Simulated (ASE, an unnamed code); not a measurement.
**P6_3/mmc (COD entry) Sr2MgAl3, size series (2352 atoms): a single point**

Wanted: forces and levels of P6_3/mmc (COD entry) Sr2MgAl3, size series (2352 atoms).

Main program and level: unnamed code; Kohn-Sham DFT, PBE, PAW (set soft_2), localised support functions (medium).

## Step 1: The structure

The cell holds 2352 atoms: 784 Sr, 392 Mg and 1176 Al. Cell: a = 44.589 Å, b = 44.589 Å, c = 40.560 Å, α = 90.0°, β = 90.0°, γ = 120.0°. It derives from Sr2MgAl3 (P6_3/mmc, COD entry), repeated 7×7×4. P6_3/mmc (COD entry) Sr2MgAl3 (cell 6.37, 6.37, 10.14, 90, 90, 120), 7 x 7 x 4 conventional cells; every coordinate displaced by a Gaussian of 0.08 Å.

Limits known from the start: Sampling is at Γ alone, for a cell whose shortest periodic width is 39 Å.

## Step 2: Support functions medium

One self-consistent run at the given positions yields energy and forces.

File input.yaml:

```yaml
crystal:
  lattice:
    - [44.5893, 0.0, 0.0]
    - [-22.29465, 38.61547, 0.0]
    - [0.0, 0.0, 40.56]
  atoms:
    - { symbol: Sr, position: [0.04769, 0.09236, 0.01487] }
    - { symbol: Sr, position: [0.09484, 0.04808, 0.13879] }
    - { symbol: Sr, position: [0.09715, 0.04837, 0.234] }
    - { symbol: Sr, position: [0.05004, 0.09563, 0.10934] }
    - { symbol: Mg, position: [0.99764, 0.99706, 0.99746] }
    - { symbol: Mg, position: [0.99928, 0.00056, 0.12907] }
    - { symbol: Al, position: [0.12082, 0.09356, 0.05979] }
    - { symbol: Al, position: [0.04633, 0.02185, 0.06103] }
    - { symbol: Al, position: [0.11779, 0.0238, 0.06387] }
    - { symbol: Al, position: [0.02277, 0.04656, 0.18331] }
    - { symbol: Al, position: [0.09629, 0.11571, 0.18495] }
    - { symbol: Al, position: [0.02117, 0.12093, 0.19225] }
    - { symbol: Sr, position: [0.04464, 0.09198, 0.26347] }
    - { symbol: Sr, position: [0.0968, 0.04894, 0.38827] }
    - { symbol: Sr, position: [0.09501, 0.04703, 0.4888] }
    - { symbol: Sr, position: [0.0486, 0.09463, 0.35975] }
    - { symbol: Mg, position: [0.00264, 0.00114, 0.25055] }
    - { symbol: Mg, position: [0.0033, 0.99877, 0.37579] }
    - { symbol: Al, position: [0.11941, 0.09316, 0.31329] }
    - { symbol: Al, position: [0.04688, 0.02317, 0.31227] }
    - { symbol: Al, position: [0.1193, 0.02376, 0.31495] }
    - { symbol: Al, position: [0.02271, 0.04836, 0.43526] }
    - { symbol: Al, position: [0.09364, 0.11843, 0.4375] }
    - { symbol: Al, position: [0.02501, 0.11639, 0.43557] }
    - { symbol: Sr, position: [0.0498, 0.09772, 0.51214] }
    - { symbol: Sr, position: [0.09548, 0.04892, 0.63849] }
    - { symbol: Sr, position: [0.0932, 0.0457, 0.7373] }
    - { symbol: Sr, position: [0.04707, 0.09347, 0.60991] }
    - { symbol: Mg, position: [0.99948, 0.99795, 0.49753] }
    - { symbol: Mg, position: [0.00168, 0.00035, 0.62262] }
    - { symbol: Al, position: [0.11607, 0.0933, 0.56288] }
    - { symbol: Al, position: [0.05051, 0.01987, 0.56123] }
    [... 2314 atom lines left out ...]
    - { symbol: Al, position: [0.97643, 0.9531, 0.81413] }
    - { symbol: Al, position: [0.90469, 0.88003, 0.81145] }
    - { symbol: Al, position: [0.97621, 0.8804, 0.81297] }
    - { symbol: Al, position: [0.87894, 0.90555, 0.93888] }
    - { symbol: Al, position: [0.95427, 0.97486, 0.93598] }
    - { symbol: Al, position: [0.87786, 0.97539, 0.93739] }
kpoints:
  mp_grid: { grid: [1, 1, 1] }
hamiltonian:
  xc: pbe
scf:
  occupations: { method: methfessel_paxton, width: 0.15 }
  eigensolver: { kind: { support_functions: { accuracy: medium } } }
  max_iter: 150
output:
  forces: true
```

Launch:

```bash
> dft run input.yaml --threads 32 --pin off --max-ram 92160MiB --backend cuda --events-out ev --progress --plain --runs-dir out --max-vram 78GiB
```

Numbers of over 12 decimals in the logs are rounded to 6 here.

What it wrote:

```text
Warning: scf.eigensolver.kind.support_functions: disabling space-group detection — the functions' gradient is summed over unrotated k-points, so no spatial operation reduces the k-mesh or symmetrises the density; time reversal is kept, so that k and −k are solved as one point where they differ and the mesh holds both, and exact exchange and, on two spinor components, a DFT+U term hold to it where the run has them: [...]
settings of this run that can trade accuracy for cost: scf.eigensolver.kind.support_functions [...]
Engine: dft, aarch64-unknown-linux-gnu
Pseudopotentials: kind: paw
Pseudopotential: Sr, paw, valence charge 10, recommended cutoff 420 eV (normal), Sr.paw
Pseudopotential: Mg, paw, valence charge 10, recommended cutoff 420 eV (normal), Mg.paw
Pseudopotential: Al, paw, valence charge 3, recommended cutoff 420 eV (normal), Al.paw
[... 5 lines on functional and potentials left out ...]
device memory: the entry about to start is reckoned to put 70.1 GiB on a device that reports 177.6 GiB free (of which the cap on the GPU budget leaves the run 78.0 GiB)
GPU FFT provider: cuFFT
GPU libraries: cuBLAS 13.8.1, cuFFT 12.4.0, cuSOLVER 12.3.2
GPU matrix products: emulated (plane waves: as basis.precision tells), large ones in fixed point in workspaces of 1.00 GiB
Crystal: 2352 atoms, lattice volume = 69837.700 Å³
Basis set: ecut = 420 eV, 1365021 PW (Γ), exchange–correlation on 600×600×576 points (8 copies of the dense FFT grid, shifted against one another)
Bands: 9173, of which v1, the nominal top of the filled ones, is band 7644 counted from 1 (7643 counted from 0)
Symmetry: 1 space group operations
k-points: 1
[... 7 lines on functional and potentials left out ...]
Initial density: superposition of atomic densities (chi_scale 0.1, normalization cell, long waves kept (reshape's long-wave potential 0.03 eV rms))
Initial wavefunctions: pseudopotential atomic-orbital guess
GPU buffer pool allocated for 25920000 grid points (all kernels)
Eigensolver: Support functions (medium, 192×192×180 points, laid for a spacing of at most 0.246777 Å, radius 4.614959 Å, 2 species' potentials softened for the grid, 3 wholly corrected for its errors in the mean over positions, 3 with the egg-box correction, energy correction by stochastic trace)
Functional: x = pbe(κ = 0.804, μ = 0.219515), c = pbe(β = 0.066725)
SCF iter   1: F=—  HF=-4164247.537735 eV  |F-HF|=—  |Δ(HF+E_count)|=         —  Δρ=1.36e-2  dr2=4.27e2  ethr=1.00e-1
preconditioner: auto → Kerker (q_TF=auto, 2.118 Å⁻¹)  [metal: Δε(μ)=0.001 eV  Ē_g=4.165 eV  σ=0.150 eV  W_gap=0.01  n_scr=11114 (ndim 8)  ℏωp=10.8 eV  f_vac=0.000  D(μ)=1290.22/eV (n_scr^D=7240)]
SCF iter   2: F=—  HF=-4165057.319054 eV  |F-HF|=—  |Δ(HF+E_count)|=    8.10e2  S|Δr|=    0.00e0  Δρ=1.22e-2  dr2=1.99e2  ethr=2.79e-3
SCF iter   3: F=—  HF=-4165117.705143 eV  |F-HF|=—  |Δ(HF+E_count)|=    6.04e1  S|Δr|=    0.00e0  Δρ=5.19e-3  dr2=4.86e1  ethr=1.30e-3  κ⁻¹=1.0e0(r=1)
SCF iter   4: F=—  HF=-4165124.412801 eV  |F-HF|=—  |Δ(HF+E_count)|=    6.71e0  S|Δr|=    0.00e0  Δρ=1.50e-3  dr2=2.60e0  ethr=3.18e-4  κ⁻¹=2.0e-2(r=2)
SCF iter   5: F=—  HF=-4165134.695427 eV  |F-HF|=—  |Δ(HF+E_count)|=    1.03e1  S|Δr|=    0.00e0  Δρ=1.12e-3  dr2=1.39e0  ethr=1.70e-5  κ⁻¹=2.0e-2(r=2)
SCF iter   6: F=—  HF=-4165135.016888 eV  |F-HF|=—  |Δ(HF+E_count)|=   3.21e-1  S|Δr|=    0.00e0  Δρ=4.31e-4  dr2=2.10e-1  ethr=9.09e-6  κ⁻¹=6.8e-4(r=3)
SCF iter   7: F=—  HF=-4165135.286840 eV  |F-HF|=—  |Δ(HF+E_count)|=   2.70e-1  S|Δr|=    0.00e0  Δρ=1.01e-4  dr2=7.24e-3  ethr=1.37e-6  κ⁻¹=2.2e-5(r=4)
SCF iter   8: F=—  HF=-4165135.436922 eV  |F-HF|=—  |Δ(HF+E_count)|=   1.50e-1  S|Δr|=    0.00e0  Δρ=4.84e-5  dr2=1.06e-3  ethr=4.74e-8  κ⁻¹=6.6e-6(r=5)
SCF iter   9: F=—  HF=-4165135.543650 eV  |F-HF|=—  |Δ(HF+E_count)|=   1.07e-1  S|Δr|=    0.00e0  Δρ=1.31e-5  dr2=2.04e-4  ethr=6.96e-9  κ⁻¹=1.0e-6(r=6)
SCF iter  10: F=—  HF=-4165135.627844 eV  |F-HF|=—  |Δ(HF+E_count)|=   8.42e-2  S|Δr|=    0.00e0  Δρ=7.86e-6  dr2=4.64e-5  ethr=1.33e-9  κ⁻¹=9.4e-8(r=7)
SCF iter  11: F=—  HF=-4165135.697465 eV  |F-HF|=—  |Δ(HF+E_count)|=   6.96e-2  S|Δr|=    0.00e0  Δρ=3.30e-6  dr2=6.98e-6  ethr=3.04e-10  κ⁻¹=3.4e-8(r=7)
SCF iter  12: F=-4165135.697460 eV  HF=-4165135.697461 eV  |F-HF|=4.30e-7  |Δ(HF+E_count)|=   4.05e-6  S|Δr|=    0.00e0  Δρ=9.31e-7  dr2=4.69e-7  ethr=4.57e-11
SCF 1 converged in 12 iterations: F = -4165136.976661 eV  dr2 = 4.69e-7
  greatest PAW one-centre occupation: 1.000 electrons in one spin orbital (limit 2), on the Mg atom at site 773 (counted from 0), in its partial waves of l = 0
SCF converged after 12 iterations
Stability not checked: this state was not tested for a lower state beside it, because cold or Methfessel-Paxton smearing, or corrected tetrahedra, fill the levels in a way that the test cannot read (fill_not_monotonic; see scf.lower_state_search)
Free energy (F): -4165136.976661 eV
Harris-Foulkes:  -4165136.976662 eV  (|F-HF|=4.30e-7)
Internal energy: -4165134.991740 eV  (E = F + TS)
E sigma→0 (E₀):  -4165136.480431 eV
Entropy (-TS):   -1.984922 eV (-0.844 meV/atom)
Fermi energy:    5.649025 eV
Step filling:    the computed levels leave a gap of 0.0009 eV = 0.0 smearing widths at the electron count; against every level under it full and every level over it empty, smearing changes F+E_penalty+E_count by -470.923 meV and its σ→0 estimate by +25.308 meV
--- Per-component energies (eV) ---
  E_band       = -228961.519801
  E_kinetic    = 242643.095155
  E_local      = -1304443.056119  (includes V_loc(G=0)·N_el)
  E_nonlocal   = 207920.585677
  E_softening  = 0.065214  (part of E_nonlocal)
  E_grid_corr  = -0.155635  (part of E_nonlocal)
  E_hartree    = 421801.491139
  E_xc         = -190841.378956
  E_vxc        = -171620.838298  (∫ρ·V_xc dr)
  E_paw        = -2776604.304189  (= ΣΔE_a)
  E_vpaw       = -47064.048677  (= ΣTr[D̂ρ^β])
  E_aug_tail   = -0.004226  (compensation charges beyond the density's cutoff)
  E_ewald      = -765610.141019
  E_smearing   = -1.984922  (= −TS)
  E_closure    = -0.000000  (closes the sum)
  E_support_correction = -1.279201  (second-order, or where that is not computed along the SCF)
  E_support_correction_error = 1.3e-1  (of E_support_correction; not in F)
  Σ components = -4165136.976661   (vs F -4165136.976661, Δ=0.00e0)
--- Forces (eV/Å), atoms counted from 1 ---
[... 2352 lines of forces left out ...]
  max |Σ_I F_I| component: 2.43e-2 eV/Å
--- Band table (eV) ---
[... left out ...]
  guard bands above this table: 1238 of the run's 9173 bands (output.publish_guard_bands: true publishes all)
```

Run time: 62 s. Hardware: 1 × NVIDIA GB200 with 32 threads of Arm Neoverse V2, shared host; peak memory 12 GiB; 2.2 min of CPU time.

That memory is the host's; the program planned up to 70.1 GiB on the GPU. Forces of this run were stored rounded, and per-atom blocks of the log weren't kept.

The program notes that the band table was not solved further than the SCF left it and it switched symmetry off.

The run gave:

```yaml
free_energy: -4165136.9767 eV
free_energy_per_atom: -1770.8916 eV/atom
scf_cycles: 12
r_m_s_force_component: 0.198 eV/Å
longest_force: 0.9683 eV/Å
fermi_energy: 5.649 eV
levels_partly_filled_by_over_2_per_cent: 209
```

Neighbours are counted within 3.56 Å (Al-Al), 4.12 Å (Al-Sr), 3.50 Å (Al-Mg), 4.34 Å (Sr-Sr), 4.17 Å (Sr-Mg), cutoffs set anew for this text.

Length of the force by element and coordination:

```
element  coordination  atoms  mean length of the force (eV/Å)  spread   least   most
     Al           all   1176                            0.241   0.113  0.0159  0.861
     Al            11      2                            0.390  0.0871   0.302  0.477
     Al            12   1174                            0.241   0.113  0.0159  0.861
     Mg           all    392                            0.325   0.143  0.0251  0.821
     Mg            11      1                            0.467       0   0.467  0.467
     Mg            12    391                            0.324   0.143  0.0251  0.821
     Sr           all    784                            0.395   0.166  0.0212  0.968
     Sr            15      1                            0.564       0   0.564  0.564
     Sr            16    783                            0.395   0.166  0.0212  0.968
```

The levels nearest the highest filled one (over half full), pooled over k-points and spins:

```
level less the highest filled one (eV)  occupation
                               -0.0065        1.10
                               -0.0042        1.07
                               -0.0029        1.06
                                -0.001        1.03
                               -6.0e-4        1.03
                                     0        1.02
                                0.0022       0.998
                                0.0041       0.977
                                0.0059       0.957
                                0.0068       0.946
                                0.0084       0.929
                                0.0096       0.915
```

## Step 3: Distances and neighbours

These statistics describe the geometry on which the runs were made.

Density 2.61 g/cm³, 29.69 Å³ an atom.

Pair distribution functions g(r), in bins of 0.2 Å:

```
r (Å)  total  Al-Al  Al-Sr  Al-Mg  Sr-Sr  Sr-Mg  Mg-Mg
 2.80   0.07   0.05   0.00   0.33   0.00   0.00   0.00
 3.00   1.46   2.08   0.00   5.65   0.00   0.00   0.00
 3.20   2.74   5.85   0.01   7.61   0.00   0.00   0.00
 3.40   0.81   1.34   0.84   0.90   0.01   0.40   0.00
 3.60   3.21   0.01   7.38   0.00   0.78   5.99   0.00
 3.80   3.67   0.00   6.69   0.00   5.11   7.94   0.00
 4.00   0.71   0.00   0.66   0.00   3.39   1.00   0.00
 4.20   0.02   0.00   0.01   0.00   0.20   0.01   0.00
 4.40   0.00   0.00   0.00   0.00   0.00   0.00   0.00
 4.60   0.00   0.00   0.00   0.00   0.00   0.00   0.00
 4.80   0.01   0.00   0.00   0.00   0.00   0.00   0.25
 5.00   0.09   0.02   0.00   0.00   0.00   0.00   3.20
 5.20   0.31   0.73   0.00   0.45   0.00   0.00   1.95
 5.40   1.65   3.40   0.02   4.73   0.00   0.05   0.13
 5.60   1.78   2.02   1.34   3.98   0.00   1.50   0.00
 5.80   2.25   0.19   5.17   0.26   0.01   3.86   0.00
 6.00   0.84   0.32   1.81   0.00   0.49   0.93   0.11
 6.20   1.38   2.97   0.05   0.00   4.92   0.01   2.72
 6.40   1.61   3.34   0.00   0.00   5.38   0.06   6.39
 6.60   0.39   0.48   0.00   0.00   0.76   1.36   1.24
 6.80   0.47   0.51   0.00   0.26   0.00   2.71   0.02
 7.00   1.16   2.35   0.19   2.67   0.00   0.55   0.00
 7.20   1.40   0.94   1.79   2.49   0.52   0.93   0.00
 7.40   1.28   0.03   1.81   0.22   3.37   2.38   0.00
 7.60   0.37   0.00   0.19   0.30   1.76   0.56   0.00
 7.80   0.26   0.00   0.00   1.45   0.09   0.01   0.26
```

Bonds by pair of elements; cutoffs follow the first minimum of g(r), held within bounds set by covalent radii, and pairs that aren't listed don't count as bonded (cutoffs were set anew for this text, so counts can differ from the run's own analysis):

```
pair A-B  cutoff (Å)  bonds  mean length (Å)  spread (Å)  shortest (Å)  B about A  A about B
   Al-Al        3.56   2352             3.19        0.11          2.80          4          4
   Al-Sr        4.12   7055              3.7        0.12          3.25       6.00       9.00
   Al-Mg         3.5   2351             3.13       0.112          2.74       2.00       6.00
   Sr-Sr        4.34   1568             3.87       0.115          3.46          4          4
   Sr-Mg        4.17   2352             3.73       0.117          3.33          3          6
```

How many atoms have how many bonded neighbours:

```
element  mean  11    12  15   16
     Al  12.0   2  1174   0    0
     Mg  12.0   1   391   0    0
     Sr  16.0   0     0   1  783
```

Bond length by coordination (bonds to H left out):

```
element  coordination  atoms  mean bond length (Å)
     Al            11      2                  3.39
     Al            12   1174                  3.44
     Mg            11      1                  3.45
     Mg            12    391                  3.43
     Sr            15      1                  3.72
     Sr            16    783                  3.75
```

For some of the pairs, g(r) has its first main peak near 3.18 Å (Al-Al), 3.68 Å (Al-Sr), 3.12 Å (Al-Mg), 3.87 Å (Sr-Sr), 3.72 Å (Sr-Mg) and 5.07 Å (Mg-Mg). With the cutoffs above, 99 % of Al atoms have 12, 99 % of Mg atoms have 12 and 99 % of Sr atoms have 16 bonded neighbours.

The surroundings of Al1438, which has 11 bonded neighbours where the commonest count for Al is 12, nearest first, numbered as they follow in the input and with coordinates relative to it.

```
  atom      x      y      z  distance (Å)  bonds      Fx      Fy  Fz (eV/Å)
Al1438   0.00   0.00   0.00          0.00     11  -0.046   0.076     -0.289
Mg1397   0.01  -1.95   2.26          2.99     12  -0.129   0.062      0.274
Al1440  -1.57   2.60  -0.16          3.04     12   0.073   0.046      0.050
Al1439   1.52   2.72  -0.16          3.12     12  -0.148  -0.113      0.035
Al1392   1.60  -2.84  -0.19          3.26     12   0.041  -0.068     -0.050
Al1055  -1.70  -2.86  -0.04          3.33     12  -0.047  -0.053     -0.289
Mg1434  -0.06  -2.11  -2.80          3.51     11   0.054   0.380      0.266
Sr1393  -0.08   1.80   3.02          3.52     16   0.124   0.051      0.087
Sr1431   3.09  -0.11   1.85          3.61     16   0.129   0.153     -0.551
Sr1432  -0.05   1.64  -3.25          3.64     16   0.034   0.280     -0.201
Sr1095  -3.21  -0.04   1.79          3.68     16  -0.057  -0.116     -0.261
Sr1430   3.19  -0.08  -2.13          3.84     16  -0.141  -0.058      0.446
Sr1094  -3.18  -0.11  -2.16          3.84     16  -0.245   0.090      0.456
```

The column of bonds counts only the pairs Al-Al within 3.56 Å, Al-Sr within 4.12 Å, Al-Mg within 3.50 Å, Sr-Sr within 4.34 Å, Sr-Mg within 4.17 Å; other neighbours, such as metal atoms beside each other in a compound, aren't counted, and periodic images can show an atom twice.

## Step 4: Summary of results

| Quantity | Value |
| --- | --- |
| free energy per atom | -1770.8916 eV/atom |
| density | 2.614 g/cm³ |
| r.m.s. force component | 0.198 eV/Å |
| wall time of the 1 DFT run | 62 s |

What this shows: 209 levels are partly filled, by over 2 % (at Γ alone), as in a metal. With the cutoffs above, 99 % of Al atoms have 12, 99 % of Mg atoms have 12 and 99 % of Sr atoms have 16 bonded neighbours.

What to keep in mind: The geometry starts from published positions, was displaced at random and isn't relaxed at this level: its force components are 0.20 eV/Å r.m.s.

[Logs are printed without paths, hosts, clocks, repeated set-up lines and the standing remarks that a program may print on its own settings, such as how far it seeks lower states.]

[Hosts, paths, dates, database ids (printed as entryN), source tags and the programs' standing remarks are cut or masked in the printed files.]
